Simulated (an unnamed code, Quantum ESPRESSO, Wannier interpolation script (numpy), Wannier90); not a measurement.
# AgPd: spin Hall conductivity from Wannier functions, part 2 of 3

Wanted: a Wannier model of AgPd with spin–orbit coupling and its spin Hall conductivity.

Quantum ESPRESSO and Wannier90; PBE, plane waves, spinors with spin–orbit coupling; Wannier interpolation.

So far. Step 2 (Self-consistent run): The run, held to time reversal, converged; its Fermi energy lies at 18.11 eV on this program's zero.

In doubt: a PseudoDojo file used here is known to give poor structures and forces, which bears on pressures, cells, forces and phonons.

## 7. Check of the interpolation

Level of this step: PBE plane-wave DFT on spinors with spin-orbit coupling, PseudoDojo norm-conserving fully relativistic potentials; Wannier interpolation (Wannier90).

Before any sum the model is held against the path.

The input, w.win:

```
(the same file with)
geninterp = true
```

Started as:

```console
OMP_NUM_THREADS=1 postw90.x w > geninterp.out
```

What it wrote:

```text
[excerpt: banners, tables of k-points and intermediate centres left out]
                                    SYSTEM
                                    ------
                              Lattice Vectors (Ang)
                    a_1     2.814081   0.000000   0.000000
                    a_2    -1.407040   2.437066   0.000000
                    a_3     0.000000   0.000000   4.678991
                   Unit Cell Volume:      32.08898  (Ang^3)
                        Reciprocal-Space Vectors (Ang^-1)
                    b_1     2.232766   1.289088  -0.000000
                    b_2     0.000000   2.578177   0.000000
                    b_3     0.000000  -0.000000   1.342851
 *----------------------------------------------------------------------------*
 |   Site       Fractional Coordinate          Cartesian Coordinate (Ang)     |
 +----------------------------------------------------------------------------+
 | ag   1   0.00000   0.00000   0.50000   |    0.00000   0.00000   2.33950    |
 | pd   1   0.66667   0.33333   0.00000   |    1.40704   0.81236   0.00000    |
 *----------------------------------------------------------------------------*
 *-------------------------------- POSTW90 -----------------------------------*
 |  Number of Wannier Functions               :                36             |
 |  Number of electrons per state             :                 1             |
 |  Scissor shift applied to conduction bands :             0.000             |
 |  Number of valence bands                   :       not defined             |
 |  Fermi energy (eV)                         :             0.000             |
 |  Output verbosity (1=low, 5=high)          :                 1             |
 |  Timing Level (1=low, 5=high)              :                 1             |
[... cut ...]
 *----------------------------------------------------------------------------*
 *----------------------------------------------------------------------------*
 *------------------------Generic Band Interpolation--------------------------*
 |  Compute Properties at given k-points      :                 T             |
 |  Calculate band gradients                  :                 F             |
 |  Write data into a single file             :                 T             |
 *----------------------------------------------------------------------------*
 *---------------------------------- K-MESH ----------------------------------*
 +----------------------------------------------------------------------------+
 |                    Distance to Nearest-Neighbour Shells                    |
 |                    ------------------------------------                    |
 |          Shell             Distance (Ang^-1)          Multiplicity         |
 |          -----             -----------------          ------------         |
 +----------------------------------------------------------------------------+
 | The b-vectors are chosen automatically                                     |
 | The following shells are used:                       1,  2                 |
 +----------------------------------------------------------------------------+
 |                        Shell   # Nearest-Neighbours                        |
 |                        -----   --------------------                        |
 |                          1               6                                 |
 |                          2               2                                 |
 +----------------------------------------------------------------------------+
 | Completeness relation is fully satisfied [Eq. (B1), PRB 56, 12847 (1997)]  |
 +----------------------------------------------------------------------------+
 |                  b_k Vectors (Ang^-1) and Weights (Ang^2)                  |
 |                  ----------------------------------------                  |
 |            No.         b_k(x)      b_k(y)      b_k(z)        w_b           |
 |            ---        --------------------------------     --------        |
 +----------------------------------------------------------------------------+
 |                           b_k Directions (Ang^-1)                          |
 |                           -----------------------                          |
 |            No.           x           y           z                         |
 |            ---        --------------------------------                     |
 +----------------------------------------------------------------------------+
 Reading restart information from file w.chk :
 written on   at 22:02:47 ... done
 *---------------------------------------------------------------------------*
 |                      Generic Band Interpolation routines                  |
 *---------------------------------------------------------------------------*
 |                                All done.                                  |
 *---------------------------------------------------------------------------*
 *===========================================================================*
 *===========================================================================*
 All done: postw90 exiting
```

Wannier model against the run's bands. Electronic bands along the path, in eV, zero at the Fermi level; # counts the bands kept:

```
  point    #19    #20    #21    #22    #23    #24
      Γ  -0.84  -0.84  -0.61  -0.61   0.33   0.33
halfway  -1.22  -1.22  -0.71  -0.71   4.59   4.59
      M   0.08   0.08   1.45   1.45   3.48   3.48
halfway  -0.83  -0.74   2.65   2.69   4.06   4.10
      K  -1.14  -1.09   4.96   4.97   5.23   5.31
halfway  -0.87  -0.84  -0.61  -0.60   5.69   5.69
      Γ  -0.84  -0.84  -0.61  -0.61   0.33   0.33
halfway  -1.40  -1.40  -0.82  -0.82  -0.65  -0.62
      A  -1.86  -1.86  -0.87  -0.87  -0.68  -0.68
halfway  -1.05  -1.05  -0.86  -0.86  -0.41  -0.41
      L   0.09   0.09   1.48   1.48   2.17   2.17
```

The same for DFT:

```
point    #19    #20    #21    #22    #23    #24
    Γ  -0.84  -0.84  -0.61  -0.61   0.33   0.33
    M   0.08   0.08   1.45   1.45   3.35   3.35
    K  -1.14  -1.09   4.62   4.71   4.79   4.80
    Γ  -0.84  -0.84  -0.61  -0.61   0.33   0.33
    A  -1.86  -1.86  -0.87  -0.87  -0.68  -0.68
    L   0.09   0.09   1.51   1.51   2.17   2.17
```

Numbers from this step:

- miss along the path near the Fermi energy, r.m.s.: 0.0209 eV
- miss along the path near the Fermi energy, largest: 0.125 eV

## 8. Berry-phase sums

The spin Berry curvature peaks sharply where spin–orbit coupling splits states near the Fermi energy, so the sum is repeated on finer meshes, and a temperature smooths the occupation step.

A script takes Wannier90's subspace and gauge as they are, with no iterations of its own, and reads the exact spin matrices. Pairs of states closer than 0.02 eV are damped in the spin and orbital sums (the key broadening serves the optics alone). Meshes are rounded to multiples of the Wannier mesh, and the results are averaged over the point group, which imposes its zeros and equalities. The key l_leaves_out drops the listed p shells from the orbital operator. 

The input, berry.in:

```
seed = w
model = wannier90
reduce_mesh = true
fermi_energy = 18.11032
temperature = 300
threads = 2
electrons = 21
meshes = 24 24 12  48 48 24  72 72 36
outer_window = 10.64 58.73
frozen_window = 10.64 21.11
l_leaves_out = 2 5  # p shells of the metals
broadening = 0.2
plane = -0.5 -0.0 -0.5  1 0 0  0 0 1
plane_points = 61
node_window = 0.2
node_mesh = 14
```

Started as:

```console
python berry.py berry.in
```

What it wrote:

```text
Wannier interpolation of Berry-phase quantities

 bands 74, functions 36, k-points 108 (6 6 3), neighbours 8
 states in the outer window: 62 to 72; frozen: 20 to 24
 subspace: Omega_I = 26.0670 A^2 [...]; least singular value of the projections 1.85e-01; [...]; share on the trial orbitals 0.9946
 total spread 45.5156 A^2
   n      centre (A)                     spread (A^2)
   1    0.0000    0.0000    2.3395     1.8475
   2    0.0000    0.0000    2.3395     1.8475
   3    0.0000    0.0000    2.3395     1.9476
   4    0.0000    0.0000    2.3395     1.9476
   5    0.0000   -0.0291    2.3395     1.9435
   6    0.0000   -0.0291    2.3395     1.9435
[...]
sums are averaged over 24 operations of the point group (12 with time reversal)
 Fermi level of the model for 21 electrons at 300 K: 18.0511 eV (-59 meV from the typed one)
 model ready after 10 s

 anomalous Hall conductivity at the Fermi level (S/cm)
   mesh            T = 0: yz          zx          xy    |  T: yz          zx          xy       seconds   points summed
   24   24   12          0.0         0.0         0.0  |         0.0         0.0         0.0      10.7      6912
   48   48   24          0.0         0.0         0.0  |         0.0         0.0         0.0       8.2      5400
   72   72   36          0.0         0.0         0.0  |         0.0         0.0         0.0      21.5     14364
 mesh 24 24 12: spin Hall z:xy x:yz y:zx     658.7     488.3     594.6; orbital     151.1     -29.8     131.7; Nernst   0.000   0.000   0.000
 mesh 48 48 24: spin Hall z:xy x:yz y:zx     807.6     488.8     565.5; orbital      27.5     107.2      36.2; Nernst   0.000   0.000   0.000
 mesh 72 72 36: spin Hall z:xy x:yz y:zx     884.8     469.5     572.2; orbital      63.8      19.1      62.5; Nernst   0.000   0.000   0.000
 largest part removed by the averaging on the shifted mesh 24 24 12 (noise of model and mesh): ahc 7, shc 144, ohc 119

 at the Fermi level, T = 300 K: states below 21.000, density of states 1.090 /eV a cell
[...]
plasma energies xx yy zz (eV):    6.427    6.427    5.561
[...]
spin Hall conductivity ((hbar/e) S/cm); rows current, columns field
   x         0.0        0.0        0.0
             0.0        0.0      469.5
             0.0     -572.2        0.0
   y         0.0        0.0     -469.5
             0.0        0.0        0.0
           572.2        0.0        0.0
   z         0.0      884.8        0.0
          -884.8        0.0        0.0
             0.0        0.0        0.0
 orbital (atom-centred) Hall conductivity ((hbar/e) S/cm); rows current, columns field
   x         0.0        0.0        0.0
             0.0        0.0       19.1
             0.0      -62.5        0.0
   y         0.0        0.0      -19.1
             0.0        0.0        0.0
            62.5        0.0        0.0
   z         0.0       63.8        0.0
           -63.8        0.0        0.0
             0.0        0.0        0.0
[...]
curvature map on 61 x 61 points: largest |Omega| x y z (A^2)       31.2       55.1        1.1

 touching points of neighbouring bands within 0.2 eV: 27 found (5 s; the search isn't exhaustive)
    k (fractional)              lower band  E-EF (eV)  Chern number
   0.3127   0.0921   0.0000       21       0.093 line or unresolved
   0.0921   0.3127   0.0000       21       0.093 line or unresolved
  -0.4883   0.0000   0.0000       19       0.135 line or unresolved
   0.0000  -0.4883   0.0000       19       0.135 line or unresolved
   0.0686   0.4657   0.3212       19      -0.176 line or unresolved
   0.4657   0.0686   0.3212       19      -0.176 line or unresolved
   0.0000  -0.4845  -0.5000       19       0.137 line or unresolved
  -0.4845   0.0000   0.5000       19       0.137 line or unresolved
   0.0000  -0.4108  -0.2985       19      -0.112 line or unresolved
  -0.4108   0.0000  -0.2985       19      -0.112 line or unresolved
   0.4066   0.0000   0.4215       19      -0.088 line or unresolved
   0.0000   0.4066   0.4215       19      -0.088 line or unresolved
  -0.4657  -0.4657  -0.3212       19      -0.176 line or unresolved
  -0.4110   0.4110  -0.3276       19      -0.096 line or unresolved
   0.4110  -0.4110  -0.3276       19      -0.096 line or unresolved
  -0.4069   0.4069   0.4165       19      -0.087 line or unresolved
  -0.4657  -0.0686   0.3212       19      -0.176 line or unresolved
  -0.0686  -0.4657   0.3212       19      -0.176 line or unresolved
   0.4626  -0.4626   0.0000       19       0.096 line or unresolved
   0.4697  -0.4697   0.0000       19       0.111 line or unresolved
  -0.4697   0.4697   0.0000       19       0.111 line or unresolved
  -0.3473   0.3303  -0.4987       22       0.138 line or unresolved
   0.3303  -0.3473  -0.4987       22       0.138 line or unresolved
   0.0170  -0.3473  -0.4987       22       0.138 line or unresolved
  -0.3473   0.0170  -0.4987       22       0.138 line or unresolved
  -0.0170  -0.3303  -0.4987       22       0.138 line or unresolved
  -0.3303  -0.0170  -0.4987       22       0.138 line or unresolved

 done after 63 s
```

It took 63 s on 2 threads; peak memory 0.49 GiB; 1.8 min of CPU time.

Counting electrons on the dense mesh moves the Fermi energy by -59 meV from the typed one; the mesh and smearing of the self-consistent run and the miss of the model all enter. All sums of the script use the moved value.

The model follows the run's bands within 1.5 eV of the Fermi energy to 21 meV r.m.s. and 125 meV at worst, inside the 50 and 400 meV that were set as limits.

On the meshes from coarse to fine the spin Hall component z:xy at 300 K reads 659, 808 and 885 (hbar/e) S/cm. The last step changes it by about 9 %.

T = 300 K, mesh [72, 72, 36]. Table of spin Hall conductivity by shift of the Fermi energy, zero at the neutral filling; values in (hbar/e) S/cm:

```
shift of the Fermi energy (eV)   z:xy   x:yz  y:zx
                         -1.50    104   -140   788
                         -1.40    114   -118   977
                         -1.35   73.3   -211  1048
                         -1.25   -119   -135   948
                         -1.20  -70.9  -22.7   812
                         -1.10    449    442   573
                         -1.00    760    940   554
                         -0.95    542    835   472
                         -0.85   66.9    804   410
                         -0.75    224    671   658
                         -0.70    395    677   649
                         -0.60    764    316   426
                         -0.55    726    307   449
                         -0.45    729    330   512
                         -0.35    713    360   524
                         -0.30    791    363   520
                         -0.20    920    428   515
                         -0.10   1072    469   577
                         -0.05   1037    508   569
                          0.00    885    470   572
                          0.05    699    522   604
                          0.10    540    503   605
                          0.20    333    405   372
                          0.30    244    367   328
                          0.35    208    350   281
                          0.45    150    329   239
                          0.55    172    301   204
                          0.60    149    304   176
                          0.70    161    237   155
                          0.75    195    214   144
                          0.85    131    246   110
                          0.95    209    136   106
                          1.00    199    152  95.7
                          1.10    148    182  73.7
                          1.20    207   66.8  82.1
                          1.25    168   99.4    66
                          1.35    150   72.8  67.3
                          1.40    172   -1.8  73.9
                          1.50    143   20.7  56.1
```

Sign(Ω) log10(1 + |Ω|/Å²), Ω along y of the filled states over k along [1.0, 0.0, 0.0] and k along [0.0, 0.0, 1.0].

Ten even steps from '0' (-1.25) to '9' (1.25), each cell a mean:
```
556656555555555555555555656655
777844655555555555555556448777
789744555555555555555555447987
889644455445555555544554446988
889544444444555555444444445988
789544444444455554444444445987
778554444444445544444444455877
677554444444444444444444455776
667554444444444444444444455766
556554444444444444444444455655
555555444444444444444444555555
444445555555555555555555544444
443445555555555555555555544344
332445555555555555555555544233
322445555555555555555555544223
221445555555555555555555544122
210455555555555555555555554012
110455555555555555555555554011
110355544555555555555445553011
210255444455555555554444552012
222155345555555555555543551222
443343455555555555555554343344
```
Columns: k along [1.0, 0.0, 0.0] from -0.5 to 0.5; rows upwards: k along [0.0, 0.0, 1.0] from -0.5 to 0.5.

Touching points found near the Fermi energy:

```
     k1       k2       k3  lower band of the model  E - EF (eV)  Chern number (0: line or unresolved)
 0.3127   0.0921        0                       21        0.093                                     0
 0.0921   0.3127        0                       21        0.093                                     0
-0.4883        0        0                       19        0.135                                     0
      0  -0.4883        0                       19        0.135                                     0
 0.0686   0.4657   0.3212                       19       -0.176                                     0
 0.4657   0.0686   0.3212                       19       -0.176                                     0
      0  -0.4845     -0.5                       19        0.137                                     0
-0.4845        0      0.5                       19        0.137                                     0
      0  -0.4108  -0.2985                       19       -0.112                                     0
-0.4108        0  -0.2985                       19       -0.112                                     0
 0.4066        0   0.4215                       19       -0.088                                     0
      0   0.4066   0.4215                       19       -0.088                                     0
-0.4657  -0.4657  -0.3212                       19       -0.176                                     0
 -0.411    0.411  -0.3276                       19       -0.096                                     0
  0.411   -0.411  -0.3276                       19       -0.096                                     0
-0.4069   0.4069   0.4165                       19       -0.087                                     0
-0.4657  -0.0686   0.3212                       19       -0.176                                     0
-0.0686  -0.4657   0.3212                       19       -0.176                                     0
 0.4626  -0.4626        0                       19        0.096                                     0
 0.4697  -0.4697        0                       19        0.111                                     0
-0.4697   0.4697        0                       19        0.111                                     0
-0.3473   0.3303  -0.4987                       22        0.138                                     0
 0.3303  -0.3473  -0.4987                       22        0.138                                     0
  0.017  -0.3473  -0.4987                       22        0.138                                     0
-0.3473    0.017  -0.4987                       22        0.138                                     0
 -0.017  -0.3303  -0.4987                       22        0.138                                     0
-0.3303   -0.017  -0.4987                       22        0.138                                     0
```

[end of part 2 of 3]

[Logs and program files are shortened in this print: banners, set-up blocks, solver, clock and traceback lines can be left out without a mark of their own.]

[Logs are printed without paths, hosts, clocks, repeated set-up lines and the standing remarks that a program may print on its own settings, such as how far it seeks lower states.]

[Hosts, paths, dates, database ids (printed as entryN), source tags and the programs' standing remarks are cut or masked in the printed files.]

[Where a cell is said to come from a database of computed structures, the database is the Materials Project.]

[Lattice constants of own cells that a recipe calls measured were typed without a cited source.]

[This study's Quantum ESPRESSO runs used version 7.5.]
